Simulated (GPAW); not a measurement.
# Optical spectrum of SrPb2N2, level by level

How far do the settings move the optical read-outs of SrPb2N2?

Calculated with GPAW 26.7.0; DFT, PBE, plane-wave PAW (GPAW data sets), scalar-relativistic, RPA, optical limit.

## (1) The structure

Symmetry: P-3m1, No. 164, trigonal system. Conventional cell: a = 3.582 Å, b = 3.582 Å, c = 9.485 Å, α = 90.00°, β = 90.00°, γ = 120.00°. Nearest to Pb lie 3 N at 2.43 Å. Nearest to Sr lie 6 N at 2.64 Å. Nearest to N lie 3 Pb at 2.43 Å and 3 Sr at 2.64 Å. Farther neighbours and most contacts between anions are not listed.

## (2) Ground state

First the ground state: is it a metal or has it a gap?

This step: DFT, PBE, plane-wave PAW (GPAW data sets), scalar-relativistic, ground state (GPAW 26.7.0).

Contents of gs.py:

```python
from ase import Atoms
from ase.dft.bandgap import bandgap
from gpaw import GPAW, PW, FermiDirac

atoms = Atoms(['Pb', 'Pb', 'Sr', 'N', 'N'],
              cell=[[3.582427951592, 0.000000000000, 0.000000000000],
                    [-1.791213975796, 3.102473613306, 0.000000000000],
                    [0.000000000000, 0.000000000000, 9.484962501700]],
              scaled_positions=[[0.333333333333, 0.666666666667, 0.806135130000],
                                [0.666666666667, 0.333333333333, 0.193864870000],
                                [0.000000000000, 0.000000000000, 0.500000000000],
                                [0.333333333333, 0.666666666667, 0.327671270000],
                                [0.666666666667, 0.333333333333, 0.672328730000]],
              pbc=[True, True, True])
atoms.calc = GPAW(mode=PW(450), xc='PBE', kpts={'size': (7, 7, 3), 'gamma': True},
                  occupations=FermiDirac(0.05), maxiter=150, txt='gs.txt')
print('energy (eV)', atoms.get_potential_energy())
print('Fermi level (eV)', atoms.calc.get_fermi_level())
print('valence electrons', atoms.calc.get_number_of_electrons())
print('gap (eV)', bandgap(atoms.calc, output=None)[0])
print('direct gap (eV)', bandgap(atoms.calc, direct=True, output=None)[0])
atoms.calc.write('gs.gpw')
```

Started as:

```console
OMP_NUM_THREADS=1 python gs.py
```

Numbers of over 12 decimals in the logs are rounded to 6 here.

The log of the run:

```text
__  _  _
 | _ |_)|_||  |
 |__||  | ||/\| - 26.7.0

Versions:
  Python: 3.12.14
  ASE:    3.29.0
  Numpy:  2.5.5
  Scipy:  1.18.1
  Libxc:  7.0.0

Input parameters:
  mode=PW(ecut=450.000000),
  kpts=MonkhorstPack(size=(7, 7, 3), gamma=True),
  maxiter=150,
  occupations=Occupations(name='fermi-dirac', width=0.05, fixmagmom=False),
  xc=XC(name='PBE')

Diagonalizing LCAO Hamiltonian
Converting LCAO to pw mode

[...]
|         16 |        -1.218 |     2.000 |
|         17 |        -0.274 |     2.000 |
[...]
|         29 |        12.885 |     0.000 |
|         30 |        13.627 |     0.000 |

Gap: 0.306 eV
Transition (v -> c):
  (s=0, k=0, n=23, [0.00, 0.00, 0.00]) -> (s=0, k=0, n=24, [0.00, 0.00, 0.00])
No difference between direct/indirect transitions

--- standard output ---
energy (eV) -24.575700
Fermi level (eV) 6.876019
valence electrons 48.0
gap (eV) 0.305947
direct gap (eV) 0.305947
[key lines of the parts left out:]
Converged in 11 steps
Free energy:     -24.575829
dipole moment: (-7.021936, -12.162350, 0.000016)  # |e|*Ang
```

Elapsed: 22 s, on 1 thread of Intel Xeon Platinum 8488C (Sapphire Rapids), shared host; peak memory 0.19 GiB.

Read-outs, printed or worked out from the files:

| Item | Value |
| --- | --- |
| energy | -24.58 eV |
| Fermi energy | 6.876 eV |
| gap on the k-mesh | 0.3059 eV |
| direct gap on the mesh | 0.3059 eV |
| electrons | 48 |

There is a gap, 0.31 eV on this mesh (points off the mesh can give less), so no carriers' term is needed.

## (3) Bands for the response

The response needs many more empty bands than the density does.

This step: DFT, PBE, plane-wave PAW (GPAW data sets), scalar-relativistic, bands at fixed density (GPAW 26.7.0).

Contents of nscf.py:

```python
from ase.dft.bandgap import bandgap
from gpaw import GPAW, FermiDirac

calc = GPAW('gs.gpw').fixed_density(kpts={'size': (12, 12, 6), 'gamma': True}, nbands=65, convergence={'bands': 59},
                                    occupations=FermiDirac(0.001), txt='nscf.txt')
print('gap (eV)', bandgap(calc, output=None)[0])
print('direct gap (eV)', bandgap(calc, direct=True, output=None)[0])
print('top band over the Fermi level (eV)', min(calc.get_eigenvalues(kpt=k)[58] for k in range(len(calc.get_ibz_k_points()))) - calc.get_fermi_level())
calc.write('full.gpw', mode='all')
```

Started as:

```console
OMP_NUM_THREADS=1 python nscf.py
```

The log of the run:

```text
Diagonalizing LCAO Hamiltonian
Converting LCAO to pw mode
convergence criteria:
- Maximum integral of absolute [eigenst]ate change: 4e-08 eV^2 / valence electron
maximum number of iterations: 150

SCF iterations
|iter     |      energy | eigst |  dens |
|iter:   1||             | +3.23 |       |
|iter:   2||             | +2.07 |       |
|iter:   3||             | +1.06 |       |
[...]
|iter:  14||             | -6.59 |       |
|iter:  15||             | -7.10 |       |
|iter:  16||             | -7.58c|       |
SCF steps: 16
  __  _  _
 | _ |_)|_||  |
 |__||  | ||/\| - 26.7.0

Versions:
  Python: 3.12.14
  ASE:    3.29.0
  Numpy:  2.5.5
  Scipy:  1.18.1
  Libxc:  7.0.0

Input parameters:
  mode=PW(ecut=450.000000),
  convergence={'bands': 59},
  gpts=array([18, 18, 48]),
  kpts=MonkhorstPack(size=(12, 12, 6), gamma=True),
  maxiter=150,
  nbands=65,
  occupations=Occupations(name='fermi-dirac', width=0.001, fixmagmom=False),
  parallel={},
  xc=XC(name='PBE')

--- standard output ---
gap (eV) 0.305947
direct gap (eV) 0.305947
top band over the Fermi level (eV) 21.083535
```

It took 4.4 min on 1 thread; peak memory 0.47 GiB.

## (4) Dielectric function, RPA

Local fields let the induced charge screen the field inside the cell, which as a rule lowers ε, most along directions where the density is uneven.

This step: DFT, PBE, plane-wave PAW (GPAW data sets), scalar-relativistic, RPA, optical limit (GPAW 26.7.0).

Contents of df.py:

```python
from gpaw.response.df import DielectricFunction

df = DielectricFunction('full.gpw', frequencies={'type': 'nonlinear', 'domega0': 0.03, 'omega2': 8},
                        ecut=80,
                        eta=0.15,
                        nbands=59,
                        txt='df.txt')
for direction in ['x', 'z']:
    df.get_dielectric_function(xc='RPA', direction=direction, filename=f'df_{direction}.csv')
```

Started as:

```console
OMP_NUM_THREADS=1 python df.py
```

The log of the run:

```text
Using integrator: PointIntegrator
NonLinearFrequencyDescriptor(from 0.000 to 58.017 eV, 484 points)
Nonperiodic BCs:  [False False False]
Using integrator: PointIntegrator
NonLinearFrequencyDescriptor(from 0.000 to 58.017 eV, 484 points)
Nonperiodic BCs:  [False False False]

Calculating chi0 body with:
    Ground state adapter containing:
    Number of spins: 1
    Number of kpoints: 864
    Number of irreducible kpoints: 100
    Number of completely occupied states: 24
    Number of partially occupied states: 24

    Linear response parametrization:
    q_c: [0.0, 0.0, 0.0]
[...]
Calculating chi0 optical extensions with:
    Ground state adapter containing:
    Number of spins: 1
    Number of kpoints: 864
    Number of irreducible kpoints: 100
    Number of completely occupied states: 24
    Number of partially occupied states: 24

    Linear response parametrization:
    Number of frequency points: 484
    Planewave cutoff: 80.0
    Number of bands: 59
    Number of planewaves: 187
    Broadening (eta): 0.15
Integrating chi0 head and wings.

Symmetries of q_c:
    Direct symmetries (Uq -> q): 12
    Indirect symmetries (TUq -> q): 0
In total 12 allowed symmetries.

100 groups of equivalent kpoints. 88.425926% reduction.

Integral kind: spectral function wings
```

Run time: 56 s. Hardware: 1 thread; peak memory 1.1 GiB.

Numbers from this step:

* electronic dielectric constant ε∞, mean over x, y and z (by symmetry where fewer were run): 10.74

The Im ε has structure finer than the step of the table below, so its rows give means over 0.5 eV, whole bins alone (the curve runs from 0 to 15.0 eV). Peaks (eV: height): E ∥ x 3.64: 13.1; E ∥ z 0.30: 4.76, 1.01: 2.69, 3.02: 6.81, 4.75: 9.31, 8.70: 3.89.

Sum at mesh points, not converged in k; values under the direct gap are tails of Lorentzian lines. Im ε against photon energy; means over each step:

| photon energy (eV) | E ∥ x | E ∥ z |
| --- | --- | --- |
| 0.5 | 0.180 | 2.52 |
| 1.0 | 0.919 | 2.15 |
| 1.5 | 1.83 | 1.70 |
| 2.0 | 4.32 | 3.73 |
| 2.5 | 6.47 | 4.75 |
| 3.0 | 9.51 | 6.05 |
| 3.5 | 11.9 | 5.02 |
| 4.0 | 12.5 | 5.58 |
| 4.5 | 11.8 | 8.14 |
| 5.0 | 9.53 | 8.03 |
| 5.5 | 6.35 | 5.46 |
| 6.0 | 6.89 | 4.11 |
| 6.5 | 5.27 | 4.04 |
| 7.0 | 4.25 | 3.60 |
| 7.5 | 3.05 | 2.96 |
| 8.0 | 2.44 | 2.97 |
| 8.5 | 2.06 | 3.57 |
| 9.0 | 1.96 | 3.33 |
| 9.5 | 1.96 | 3.23 |
| 10.0 | 1.75 | 2.65 |
| 10.5 | 1.36 | 1.85 |
| 11.0 | 1.05 | 1.54 |
| 11.5 | 0.978 | 1.28 |
| 12.0 | 0.892 | 1.02 |
| 12.5 | 0.796 | 0.826 |
| 13.0 | 0.773 | 0.629 |
| 13.5 | 0.725 | 0.627 |
| 14.0 | 0.699 | 0.678 |
| 14.5 | 0.664 | 0.644 |

## (5) ALDA kernel

ALDA on top of RPA lets exchange and correlation respond too.

This step: DFT, PBE, plane-wave PAW (GPAW data sets), scalar-relativistic, linear-response TDDFT with the ALDA kernel, optical limit (GPAW 26.7.0).

df.py, as its differences from that of step 4:

```diff
@@ -7,3 +7,3 @@
                         txt='df.txt')
-for direction in ['x', 'z']:
-    df.get_dielectric_function(xc='RPA', direction=direction, filename=f'df_{direction}.csv')
+for direction in ['x']:
+    df.get_dielectric_function(xc='ALDA', direction=direction, filename=f'df_{direction}.csv')
```

Started as:

```console
OMP_NUM_THREADS=1 python df.py
```

The log of the run:

```text
Using integrator: PointIntegrator
NonLinearFrequencyDescriptor(from 0.000 to 58.017 eV, 484 points)
Nonperiodic BCs:  [False False False]
Using integrator: PointIntegrator
NonLinearFrequencyDescriptor(from 0.000 to 58.017 eV, 484 points)
Nonperiodic BCs:  [False False False]

Calculating chi0 body with:
    Ground state adapter containing:
    Number of spins: 1
    Number of kpoints: 864
    Number of irreducible kpoints: 100
    Number of completely occupied states: 24
    Number of partially occupied states: 24

    Linear response parametrization:
    q_c: [0.0, 0.0, 0.0]
[...]
Calculating chi0 optical extensions with:
    Ground state adapter containing:
    Number of spins: 1
    Number of kpoints: 864
    Number of irreducible kpoints: 100
    Number of completely occupied states: 24
    Number of partially occupied states: 24

    Linear response parametrization:
    Number of frequency points: 484
    Planewave cutoff: 80.0
    Number of bands: 59
    Number of planewaves: 187
    Broadening (eta): 0.15
Integrating chi0 head and wings.

Symmetries of q_c:
    Direct symmetries (Uq -> q): 12
    Indirect symmetries (TUq -> q): 0
In total 12 allowed symmetries.

100 groups of equivalent kpoints. 88.425926% reduction.

Integral kind: spectral function wings
```

The job ended after 70 s (1 thread; peak memory 2.3 GiB).

Numbers from this step:

```
electronic dielectric constant ε∞ along x : 10.72
```

The runs together. The Im ε by photon energy; read off at these points:

| photon energy (eV) | base run | ALDA kernel |
| --- | --- | --- |
| 0.00 | 0 | 0 |
| 0.50 | 0.170 | 0.187 |
| 1.00 | 0.805 | 0.866 |
| 1.50 | 1.66 | 1.82 |
| 2.00 | 4.44 | 5.02 |
| 2.50 | 6.08 | 7.17 |
| 3.00 | 9.87 | 11.4 |
| 3.50 | 12.5 | 14.5 |
| 3.59 | 13.1 | 14.7 |
| 3.64 | 13.1 | 14.6 |
| 4.00 | 12.6 | 13.4 |
| 4.50 | 12.0 | 12.3 |
| 5.00 | 9.75 | 9.39 |
| 5.50 | 6.09 | 5.96 |
| 6.00 | 7.22 | 7.13 |
| 6.50 | 5.17 | 4.92 |
| 7.00 | 4.33 | 4.17 |
| 7.50 | 2.93 | 2.71 |
| 8.00 | 2.44 | 2.28 |
| 8.50 | 2.02 | 1.91 |
| 9.00 | 1.95 | 1.97 |
| 9.50 | 1.95 | 2.01 |
| 10.00 | 1.77 | 1.85 |
| 10.50 | 1.37 | 1.38 |
| 11.00 | 1.03 | 1.05 |
| 11.50 | 0.989 | 1.00 |
| 12.00 | 0.887 | 0.908 |
| 12.50 | 0.775 | 0.801 |
| 13.00 | 0.765 | 0.795 |
| 13.50 | 0.706 | 0.733 |
| 14.00 | 0.707 | 0.715 |
| 14.50 | 0.668 | 0.674 |

ε∞ along x goes from 10.1 to 10.7, at about the same cost with the bands' step included (this step alone took 70 s, against 56 s). The two runs hold different numbers of directions, so their times don't compare closely.

## (6) Broadening, 0.5 eV

The broadening is typed; it stands in for lifetimes and for the finite mesh, and it sets peak heights.

This step: DFT, PBE, plane-wave PAW (GPAW data sets), scalar-relativistic, RPA, optical limit (GPAW 26.7.0).

Contents of df.py:

```python
from gpaw.response.df import DielectricFunction

df = DielectricFunction('full.gpw', frequencies={'type': 'nonlinear', 'domega0': 0.03, 'omega2': 8},
                        ecut=80,
                        eta=0.5,
                        nbands=59,
                        txt='df.txt')
for direction in ['x']:
    df.get_dielectric_function(xc='RPA', direction=direction, filename=f'df_{direction}.csv')
```

Started as:

```console
OMP_NUM_THREADS=1 python df.py
```

The log of the run:

```text
Using integrator: PointIntegrator
NonLinearFrequencyDescriptor(from 0.000 to 58.017 eV, 484 points)
Nonperiodic BCs:  [False False False]
Using integrator: PointIntegrator
NonLinearFrequencyDescriptor(from 0.000 to 58.017 eV, 484 points)
Nonperiodic BCs:  [False False False]

Calculating chi0 body with:
    Ground state adapter containing:
    Number of spins: 1
    Number of kpoints: 864
    Number of irreducible kpoints: 100
    Number of completely occupied states: 24
    Number of partially occupied states: 24

    Linear response parametrization:
    q_c: [0.0, 0.0, 0.0]
[...]
Calculating chi0 optical extensions with:
    Ground state adapter containing:
    Number of spins: 1
    Number of kpoints: 864
    Number of irreducible kpoints: 100
    Number of completely occupied states: 24
    Number of partially occupied states: 24

    Linear response parametrization:
    Number of frequency points: 484
    Planewave cutoff: 80.0
    Number of bands: 59
    Number of planewaves: 187
    Broadening (eta): 0.5
Integrating chi0 head and wings.

Symmetries of q_c:
    Direct symmetries (Uq -> q): 12
    Indirect symmetries (TUq -> q): 0
In total 12 allowed symmetries.

100 groups of equivalent kpoints. 88.425926% reduction.

Integral kind: spectral function wings
```

Run time: 63 s. Hardware: 1 thread; peak memory 1 GiB.

Read-outs, printed or worked out from the files:

| Property | Result |
| --- | --- |
| electronic dielectric constant ε∞ along x | 9.841 |

The runs together. Table of Im ε by photon energy; read off at these points:

| photon energy (eV) | base run | broadening, 0.5 eV |
| --- | --- | --- |
| 0.00 | 0 | 0 |
| 0.50 | 0.170 | 0.479 |
| 1.00 | 0.805 | 1.25 |
| 1.50 | 1.66 | 2.39 |
| 2.00 | 4.44 | 4.13 |
| 2.50 | 6.08 | 6.11 |
| 3.00 | 9.87 | 8.19 |
| 3.50 | 12.5 | 9.81 |
| 3.64 | 13.1 | 10.2 |
| 3.94 | 12.8 | 10.4 |
| 4.00 | 12.6 | 10.4 |
| 4.50 | 12.0 | 9.92 |
| 5.00 | 9.75 | 8.47 |
| 5.50 | 6.09 | 6.78 |
| 6.00 | 7.22 | 6.15 |
| 6.50 | 5.17 | 5.14 |
| 7.00 | 4.33 | 4.17 |
| 7.50 | 2.93 | 3.30 |
| 8.00 | 2.44 | 2.68 |
| 8.50 | 2.02 | 2.29 |
| 9.00 | 1.95 | 2.08 |
| 9.50 | 1.95 | 1.95 |
| 10.00 | 1.77 | 1.73 |
| 10.50 | 1.37 | 1.45 |
| 11.00 | 1.03 | 1.21 |
| 11.50 | 0.989 | 1.08 |
| 12.00 | 0.887 | 0.973 |
| 12.50 | 0.775 | 0.886 |
| 13.00 | 0.765 | 0.829 |
| 13.50 | 0.706 | 0.781 |
| 14.00 | 0.707 | 0.739 |
| 14.50 | 0.668 | 0.699 |

ε∞ along x goes from 10.1 to 9.84, at about the same cost with the bands' step included (this step alone took 63 s, against 56 s). The two runs hold different numbers of directions, so their times don't compare closely.

## (7) A changed input

In this try the input is made faulty on purpose, to show what that does.

df.py, as its differences from that of step 6:

```diff
@@ -4,3 +4,3 @@
                         ecut=80,
-                        eta=0.5,
+                        eta=0.005,
                         nbands=59,
```

Started as:

```console
OMP_NUM_THREADS=1 python df.py
```

The log of the run:

```text
Using integrator: PointIntegrator
NonLinearFrequencyDescriptor(from 0.000 to 58.017 eV, 484 points)
Nonperiodic BCs:  [False False False]
Using integrator: PointIntegrator
NonLinearFrequencyDescriptor(from 0.000 to 58.017 eV, 484 points)
Nonperiodic BCs:  [False False False]

Calculating chi0 body with:
    Ground state adapter containing:
    Number of spins: 1
    Number of kpoints: 864
    Number of irreducible kpoints: 100
    Number of completely occupied states: 24
    Number of partially occupied states: 24

    Linear response parametrization:
    q_c: [0.0, 0.0, 0.0]
    Number of frequency points: 484
    Planewave cutoff: 80.0
    Number of bands: 59
    Number of planewaves: 187
    Broadening (eta): 0.005

Integrating chi0 body.

Symmetries of q_c:
    Direct symmetries (Uq -> q): 12
    Indirect symmetries (TUq -> q): 0
In total 12 allowed symmetries.

100 groups of equivalent kpoints. 88.425926% reduction.

Integral kind: spectral function

Calculating chi0 optical extensions with:
    Ground state adapter containing:
    Number of spins: 1
    Number of kpoints: 864
    Number of irreducible kpoints: 100
    Number of completely occupied states: 24
    Number of partially occupied states: 24

    Linear response parametrization:
    Number of frequency points: 484
    Planewave cutoff: 80.0
    Number of bands: 59
    Number of planewaves: 187
    Broadening (eta): 0.005
Integrating chi0 head and wings.

Symmetries of q_c:
    Direct symmetries (Uq -> q): 12
    Indirect symmetries (TUq -> q): 0
In total 12 allowed symmetries.

100 groups of equivalent kpoints. 88.425926% reduction.

Integral kind: spectral function wings
```

Elapsed: 64 s, on 1 thread; peak memory 1 GiB.

The run finished. A setting was moved off its sound value on purpose, so it serves as a test and not as the result.

The fault put into the input: a broadening far under the mesh's level spacing.

The base run's input doesn't have this fault.

ε∞ along x stays at 10.1, at about the same cost with the bands' step included (this step alone took 64 s, against 56 s). The lines are 0.005 eV wide here and 0.15 eV there, which moves peaks by itself.

The Im ε has structure finer than the step of the table below, so its rows give means over 0.5 eV, whole bins alone (the curve runs from 0 to 15.0 eV). Peaks (eV: height): sound run 3.64: 13.1; this run 2.98: 16.0, 3.51: 18.5, 3.72: 16.4, 3.98: 18.1, 4.16: 15.0, 4.38: 13.9, 4.52: 15.1.

The runs together. The Im ε by photon energy; means over each step:

| photon energy (eV) | sound run | this run |
| --- | --- | --- |
| 0.5 | 0.180 | 0.00619 |
| 1.0 | 0.919 | 0.925 |
| 1.5 | 1.83 | 0.955 |
| 2.0 | 4.32 | 4.93 |
| 2.5 | 6.47 | 6.18 |
| 3.0 | 9.51 | 10.0 |
| 3.5 | 11.9 | 13.4 |
| 4.0 | 12.5 | 13.4 |
| 4.5 | 11.8 | 12.8 |
| 5.0 | 9.53 | 10.2 |
| 5.5 | 6.35 | 5.27 |
| 6.0 | 6.89 | 7.62 |
| 6.5 | 5.27 | 5.22 |
| 7.0 | 4.25 | 4.41 |
| 7.5 | 3.05 | 2.79 |
| 8.0 | 2.44 | 2.34 |
| 8.5 | 2.06 | 1.91 |
| 9.0 | 1.96 | 1.88 |
| 9.5 | 1.96 | 1.98 |
| 10.0 | 1.75 | 1.77 |
| 10.5 | 1.36 | 1.32 |
| 11.0 | 1.05 | 0.936 |
| 11.5 | 0.978 | 0.943 |
| 12.0 | 0.892 | 0.867 |
| 12.5 | 0.796 | 0.736 |
| 13.0 | 0.773 | 0.765 |
| 13.5 | 0.725 | 0.686 |
| 14.0 | 0.699 | 0.689 |
| 14.5 | 0.664 | 0.645 |

(Part 1 of 2 ends here.)

[Machine, clock and banner lines and Python warnings are left out of the logs.]

[Logs are printed without paths, hosts, clocks, repeated set-up lines and the standing remarks that a program may print on its own settings, such as how far it seeks lower states.]

[Hosts, paths, dates, database ids (printed as entryN), source tags and the programs' standing remarks are cut or masked in the printed files.]
